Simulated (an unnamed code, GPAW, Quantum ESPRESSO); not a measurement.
# Ba2BiSb2: valence-band photoemission, part 3 of 8

Aim: the valence spectrum of Ba2BiSb2 from He I to hard X-rays, and which orbitals make each feature.

unnamed code, Quantum ESPRESSO 7.5 and GPAW 26.7.0; DFT, PBE, plane-wave PAW, default files, scalar-relativistic (the session's first sound run).

So far. Step 2 (Self-consistent run, DOS and bands): At the Fermi level the DOS is 2.31 states/eV a cell.

## (4) The same cell in Quantum ESPRESSO

This step: DFT, PBE, plane waves, ultrasoft GBRV pseudopotentials, scalar-relativistic (Quantum ESPRESSO 7.5).

The main run's cell is run in Quantum ESPRESSO, with other potentials, to see which digits hang on the program.

Input file scf.in:

```
&control
  calculation = 'scf'
  prefix = 'pes'
  outdir = './tmp'
  pseudo_dir = './pp'
  tprnfor = .true.
  tstress = .true.
/
&system
  ibrav = 0
  nat = 5
  ntyp = 3
  ecutwfc = 40.0
  ecutrho = 200.0
  occupations = 'smearing'
  nbnd = 47
  smearing = 'fd'
  degauss = 0.00367
/
&electrons
  conv_thr = 5e-09
  mixing_beta = 0.5
  electron_maxstep = 120
/
ATOMIC_SPECIES
Bi 208.9804 bi_pbe_v1.uspp.F.UPF
Ba 137.3270 ba_pbe_v1.uspp.F.UPF
Sb 121.7600 sb_pbe_v1.4.uspp.F.UPF
CELL_PARAMETERS angstrom
 -2.401300000 3.843900000 4.950000000
 2.401300000 -3.843900000 4.950000000
 2.401300000 3.843900000 -4.950000000
ATOMIC_POSITIONS crystal
Bi 0.000000000 0.000000000 0.000000000
Ba 0.279790000 0.779790000 0.500000000
Ba 0.720210000 0.220210000 0.500000000
Sb 0.298400000 0.500000000 0.798400000
Sb 0.701600000 0.500000000 0.201600000
K_POINTS automatic
8 8 8 0 0 0
```

Started as:

```sh
$ OMP_NUM_THREADS=1 mpirun -n 4 pw.x -nk 4 -in scf.in > scf.out
```

Log:

```text
Program PWSCF v.7.5 starts

     This program is part of the open-source Quantum ESPRESSO suite
     for quantum simulation of materials; please cite
         "P. Giannozzi et al., J. Phys.:Condens. Matter 21 395502 (2009);
         "P. Giannozzi et al., J. Phys.:Condens. Matter 29 465901 (2017);
         "P. Giannozzi et al., J. Chem. Phys. 152 154105 (2020);
          URL
     in publications or presentations arising from this work. More details at

     Parallel version (MPI & OpenMP), running on       4 processor cores
     Number of MPI processes:                 4
     Threads/MPI process:                     1

     MPI processes distributed on     1 nodes
     200934 MiB available memory on the printing compute node when the environment starts

     Current dimensions of program PWSCF are:
     Max number of different atomic species (ntypx) = 10
     Max number of k-points (npk) =  40000
     Max angular momentum in pseudopotentials (lmaxx) =  4
     Message from routine setup:
     using ibrav=0 with symmetry is DISCOURAGED, use correct ibrav instead

     K-points division:     npool     =       4
     Subspace diagonalization in iterative solution of the eigenvalue problem:
     a serial algorithm will be used

     G-vector sticks info
     --------------------
     sticks:   dense  smooth     PW     G-vecs:    dense   smooth      PW
     Sum        2553    2043    667                59003    42219    7859

     Using Slab Decomposition

     bravais-lattice index     =            0
     lattice parameter (alat)  =      12.6829  a.u.
     unit-cell volume          =    1233.3328 (a.u.)^3
     number of atoms/cell      =            5
     number of atomic types    =            3
     number of electrons       =        65.00
     number of Kohn-Sham states=           47
     kinetic-energy cutoff     =      40.0000  Ry
     charge density cutoff     =     200.0000  Ry
     scf convergence threshold =      5.0E-09
     mixing beta               =       0.5000
     number of iterations used =            8  plain     mixing
     Exchange-correlation=  SLA  PW   PBX  PBC
                           (   1   4   3   4   0   0   0)

     celldm(1)=  12.682908  celldm(2)=   0.000000  celldm(3)=   0.000000
     celldm(4)=   0.000000  celldm(5)=   0.000000  celldm(6)=   0.000000

     crystal axes: (cart. coord. in units of alat)
               a(1) = (  -0.357789   0.572733   0.737539 )
               a(2) = (   0.357789  -0.572733   0.737539 )
               a(3) = (   0.357789   0.572733  -0.737539 )

     reciprocal axes: (cart. coord. in units 2 pi/alat)
               b(1) = (  0.000000  0.873007  0.677930 )
               b(2) = (  1.397473  0.000000  0.677930 )
               b(3) = (  1.397473  0.873007  0.000000 )

     PseudoPot. # 1 for Bi read from file:
     ./pp/bi_pbe_v1.uspp.F.UPF
     Pseudo is Ultrasoft + core correction, Zval = 15.0
     Generated by new atomic code, or converted to UPF format
     Using radial grid of  899 points,  6 beta functions with:
                l(1) =   0
                l(2) =   0
                l(3) =   1
                l(4) =   1
                l(5) =   2
                l(6) =   2
     Q(r) pseudized with  6 coefficients,  rinner =    1.000   1.000   1.000
                                                       1.000   1.000

     PseudoPot. # 2 for Ba read from file:
     ./pp/ba_pbe_v1.uspp.F.UPF
     Pseudo is Ultrasoft + core correction, Zval = 10.0
     Generated by new atomic code, or converted to UPF format
     Using radial grid of  907 points,  7 beta functions with:
                l(1) =   0
                l(2) =   0
                l(3) =   1
                l(4) =   1
                l(5) =   2
                l(6) =   2
                l(7) =   3
     Q(r) pseudized with  6 coefficients,  rinner =    1.700   1.700   1.700
                                                       1.700   1.700   1.700
                                                       1.700

     PseudoPot. # 3 for Sb read from file:
     ./pp/sb_pbe_v1.4.uspp.F.UPF
     Pseudo is Ultrasoft + core correction, Zval = 15.0
     Generated by new atomic code, or converted to UPF format
     Using radial grid of  891 points,  6 beta functions with:
                l(1) =   0
                l(2) =   0
                l(3) =   1
                l(4) =   1
                l(5) =   2
                l(6) =   2
     Q(r) pseudized with  8 coefficients,  rinner =    1.350   1.350   1.350
                                                       1.350   1.350

     atomic species   valence    mass     pseudopotential
     Bi               15.00   208.98040     Bi( 1.00)
     Ba               10.00   137.32700     Ba( 1.00)
     Sb               15.00   121.76000     Sb( 1.00)

      8 Sym. Ops., with inversion, found

   Cartesian axes

     site n.     atom                  positions (alat units)
         1        Bi     tau(   1) = (   0.0000000   0.0000000   0.0000000  )
         2        Ba     tau(   2) = (   0.3577886   0.0000000   0.4127123  )
         3        Ba     tau(   3) = (   0.0000000   0.5727329   0.3248271  )
         4        Sb     tau(   4) = (   0.3577886   0.3418070   0.0000000  )
         5        Sb     tau(   5) = (   0.0000000   0.2309259   0.7375394  )

     number of k points=    95  Fermi-Dirac smearing, width (Ry)=  0.0037
                       cart. coord. in units 2pi/alat
        k(    1) = (   0.0000000   0.0000000   0.0000000), wk =   0.0039062
        k(    2) = (   0.1746842   0.1091259   0.0000000), wk =   0.0156250
        k(    3) = (   0.3493683   0.2182518   0.0000000), wk =   0.0156250
        k(    4) = (   0.5240525   0.3273777   0.0000000), wk =   0.0156250
        k(    5) = (  -0.6987367  -0.4365037   0.0000000), wk =   0.0078125
        k(    6) = (   0.1746842   0.0000000   0.0847412), wk =   0.0156250
        k(    7) = (   0.3493683   0.1091259   0.0847412), wk =   0.0312500
        k(    8) = (   0.5240525   0.2182518   0.0847412), wk =   0.0312500
        k(    9) = (   0.6987367   0.3273777   0.0847412), wk =   0.0312500
        k(   10) = (  -0.5240525  -0.4365037   0.0847412), wk =   0.0312500
        k(   11) = (  -0.3493683  -0.3273777   0.0847412), wk =   0.0312500
        k(   12) = (  -0.1746842  -0.2182518   0.0847412), wk =   0.0312500
        k(   13) = (   0.0000000  -0.1091259   0.0847412), wk =   0.0156250
        k(   14) = (   0.3493683   0.0000000   0.1694825), wk =   0.0156250
        k(   15) = (   0.5240525   0.1091259   0.1694825), wk =   0.0312500
[...]
k =-0.6987-0.0000-0.3390 (  5290 PWs)   bands (ev):

[...]
k =-0.5241 0.1091-0.3390 (  5271 PWs)   bands (ev):

[...]
k =-0.3494 0.2183-0.3390 (  5269 PWs)   bands (ev):

[...]
k =-0.1747 0.3274-0.3390 (  5256 PWs)   bands (ev):

[...]
k =-1.3975-0.4365-0.3390 (  5256 PWs)   bands (ev):

[...]
k =-0.3494-0.3274 0.2542 (  5272 PWs)   bands (ev):

[...]
k = 0.0000-0.1091 0.2542 (  5262 PWs)   bands (ev):

[...]
k =-0.0000-0.2183 0.3390 (  5270 PWs)   bands (ev):

[...]
k = 0.1747-0.1091 0.3390 (  5271 PWs)   bands (ev):

[...]
k =-1.3975-0.3274-0.2542 (  5273 PWs)   bands (ev):

[...]
k =-1.2228-0.2183-0.2542 (  5261 PWs)   bands (ev):

[...]
k =-1.0481-0.1091-0.2542 (  5282 PWs)   bands (ev):

[...]
k =-0.8734 0.0000-0.2542 (  5285 PWs)   bands (ev):

[...]
k = 0.0000 0.4365-0.1695 (  5262 PWs)   bands (ev):

[...]
k =-1.2228-0.3274-0.1695 (  5275 PWs)   bands (ev):

[...]
k =-1.0481-0.2183-0.1695 (  5275 PWs)   bands (ev):

[...]
k =-0.8734-0.1091-0.1695 (  5272 PWs)   bands (ev):

[...]
k =-0.6987 0.0000-0.1695 (  5275 PWs)   bands (ev):

[...]
k = 0.0000 0.3274-0.0847 (  5247 PWs)   bands (ev):

[...]
k = 0.1747 0.4365-0.0847 (  5254 PWs)   bands (ev):

[...]
k =-1.0481-0.3274-0.0847 (  5264 PWs)   bands (ev):

[...]
k =-0.8734-0.2183-0.0847 (  5270 PWs)   bands (ev):

[...]
k =-0.6987-0.1091-0.0847 (  5271 PWs)   bands (ev):

[...]
k =-0.5241 0.0000-0.0847 (  5271 PWs)   bands (ev):

[...]
k = 0.0000 0.2183 0.0000 (  5273 PWs)   bands (ev):

[...]
k = 0.1747 0.3274 0.0000 (  5253 PWs)   bands (ev):

[...]
k = 0.3494 0.4365 0.0000 (  5267 PWs)   bands (ev):

[...]
k =-0.8734-0.3274 0.0000 (  5277 PWs)   bands (ev):

[...]
k =-0.6987-0.2183 0.0000 (  5272 PWs)   bands (ev):

[...]
k =-0.5241-0.1091 0.0000 (  5271 PWs)   bands (ev):

[...]
k =-0.3494 0.0000 0.0000 (  5287 PWs)   bands (ev):

[...]
k = 0.6987 0.4365 0.3390 (  5260 PWs)   bands (ev):

[...]
k = 0.0000 0.0000 0.3390 (  5271 PWs)   bands (ev):

[...]
k =-0.0000-0.1091 0.4237 (  5269 PWs)   bands (ev):

[...]
k = 0.1747 0.0000 0.4237 (  5277 PWs)   bands (ev):

[...]
k =-1.3975-0.2183-0.1695 (  5264 PWs)   bands (ev):

[...]
k =-1.2228-0.1091-0.1695 (  5269 PWs)   bands (ev):

[...]
k =-1.0481 0.0000-0.1695 (  5267 PWs)   bands (ev):

[...]
k = 0.0000 0.5456-0.0847 (  5259 PWs)   bands (ev):

[...]
k =-1.2228-0.2183-0.0847 (  5260 PWs)   bands (ev):

[...]
k =-1.0481-0.1091-0.0847 (  5270 PWs)   bands (ev):

[...]
k =-0.8734 0.0000-0.0847 (  5272 PWs)   bands (ev):

[...]
k = 0.0000 0.4365 0.0000 (  5253 PWs)   bands (ev):

[...]
k = 0.1747 0.5456 0.0000 (  5258 PWs)   bands (ev):

[...]
k =-1.0481-0.2183 0.0000 (  5258 PWs)   bands (ev):

[...]
k =-0.8734-0.1091 0.0000 (  5271 PWs)   bands (ev):

[...]
k =-0.6987 0.0000 0.0000 (  5277 PWs)   bands (ev):

[...]
13.2063  13.6512  14.0901  14.3788  14.7954  15.2352  15.3725

          k =-0.0000 0.0000 0.5084 (  5277 PWs)   bands (ev):

[...]
13.1861  13.1965  13.8413  14.3891  14.4741  14.8512  15.0779

          k =-1.3975-0.1091-0.0847 (  5270 PWs)   bands (ev):

[...]
12.7605  12.8244  13.9542  14.0024  14.3576  15.3009  15.3075

          k =-1.2228 0.0000-0.0847 (  5272 PWs)   bands (ev):

[...]
12.7604  13.0173  14.0588  14.1642  14.3571  14.9697  15.7696

          k = 0.0000 0.6548-0.0000 (  5270 PWs)   bands (ev):

[...]
12.3994  12.7417  13.4757  14.4385  14.6131  14.9298  15.6958

          k =-1.2228-0.1091-0.0000 (  5259 PWs)   bands (ev):

[...]
12.8307  12.9829  14.2183  14.2882  14.3808  14.6923  15.4448

          k =-1.0481 0.0000-0.0000 (  5261 PWs)   bands (ev):

[...]
-13.1297  -4.2369  -4.0344  -3.9619  -3.8247  -3.7758  -3.7382  -1.2778
     0.5589   1.3881   5.3765   6.3697   7.0578   7.8973   8.0643   8.6711
     9.8665  10.2763  11.1441  11.1598  11.6892  12.0999  12.3817  12.4669
    12.8456  14.1022  14.2058  14.6188  14.7543  15.2438  15.5885

          k =-1.3975-0.8730-0.6779 (  5262 PWs)   bands (ev):

   -19.2220 -19.1850 -19.1587 -19.1423 -19.1182 -19.0916 -19.0364 -19.0336
   -19.0245 -19.0146 -18.6032 -18.5910 -13.3290 -13.3241 -13.1874 -13.1824
   -13.1308  -4.3470  -4.1050  -3.8437  -3.7957  -3.7129  -3.7023  -1.3543
     0.6599   1.3136   5.8008   6.9264   7.1647   8.1014   8.8513   9.1277
     9.2633   9.5588  10.3662  10.5087  11.3513  11.8630  12.1587  12.2354
    12.4666  13.0887  13.6782  14.0341  14.3727  14.9618  14.9831

     the Fermi energy is     9.2860 ev

!    total energy              =    -696.04481408 Ry
     estimated scf accuracy    <          8.8E-10 Ry
     smearing contrib. (-TS)   =      -0.00137987 Ry
     internal energy E=F+TS    =    -696.04343421 Ry

     The total energy is F=E-TS. E is the sum of the following terms:
     one-electron contribution =    -267.24720749 Ry
     hartree contribution      =     166.65431668 Ry
     xc contribution           =    -208.29907939 Ry
     ewald contribution        =    -387.15146401 Ry

     convergence has been achieved in  10 iterations

     negative rho (up, down):  2.185E-01 0.000E+00

     Forces acting on atoms (cartesian axes, Ry/au):

     atom    1 type  1   force =     0.00000000    0.00000000    0.00000000
     atom    2 type  2   force =    -0.00000000    0.00000000    0.00138776
     atom    3 type  2   force =     0.00000000    0.00000000   -0.00138776
     atom    4 type  3   force =     0.00000000   -0.00239156    0.00000000
     atom    5 type  3   force =    -0.00000000    0.00239156   -0.00000000

     Total force =     0.003910     Total SCF correction =     0.000098

     Computing stress (Cartesian axis) and pressure

     negative rho (up, down):  2.185E-01 0.000E+00
          total   stress  (Ry/bohr**3)                   (kbar)     P=        8.96
   0.00005287   0.00000000   0.00000000            7.78        0.00        0.00
   0.00000000   0.00001289   0.00000000            0.00        1.90        0.00
   0.00000000   0.00000000   0.00011694            0.00        0.00       17.20

     XML data file, charge density, pseudopotentials, collected wavefunctions

     Called by init_run:

     Called by electrons:

     Called by c_bands:

     Called by *egterg:

     Called by h_psi:

     General routines

     Parallel routines

=------------------------------------------------------------------------------=
   JOB DONE.
=------------------------------------------------------------------------------=
```

This step gave:

| Quantity | Value |
| --- | --- |
| free energy | -9470.1721 eV |
| Fermi energy | 9.286 eV |
| pressure | 0.8960 GPa |

The run ends at a pressure of 0.90 GPa, with forces up to 0.061 eV/Å.

(Part 3 of 8 ends here.)

[Logs are printed without paths, hosts, clocks, repeated set-up lines and the standing remarks that a program may print on its own settings, such as how far it seeks lower states.]

[Hosts, paths, dates, database ids (printed as entryN), source tags and the programs' standing remarks are cut or masked in the printed files.]

[Maps of the electrostatic potential energy from the unnamed code leave out the sawtooth potential of an applied field or a dipole correction, so their vacuum need not be flat; work functions include it.]

[Peak lists hold at most the 14 tallest peaks of each spectrum; further lines can be left out.]
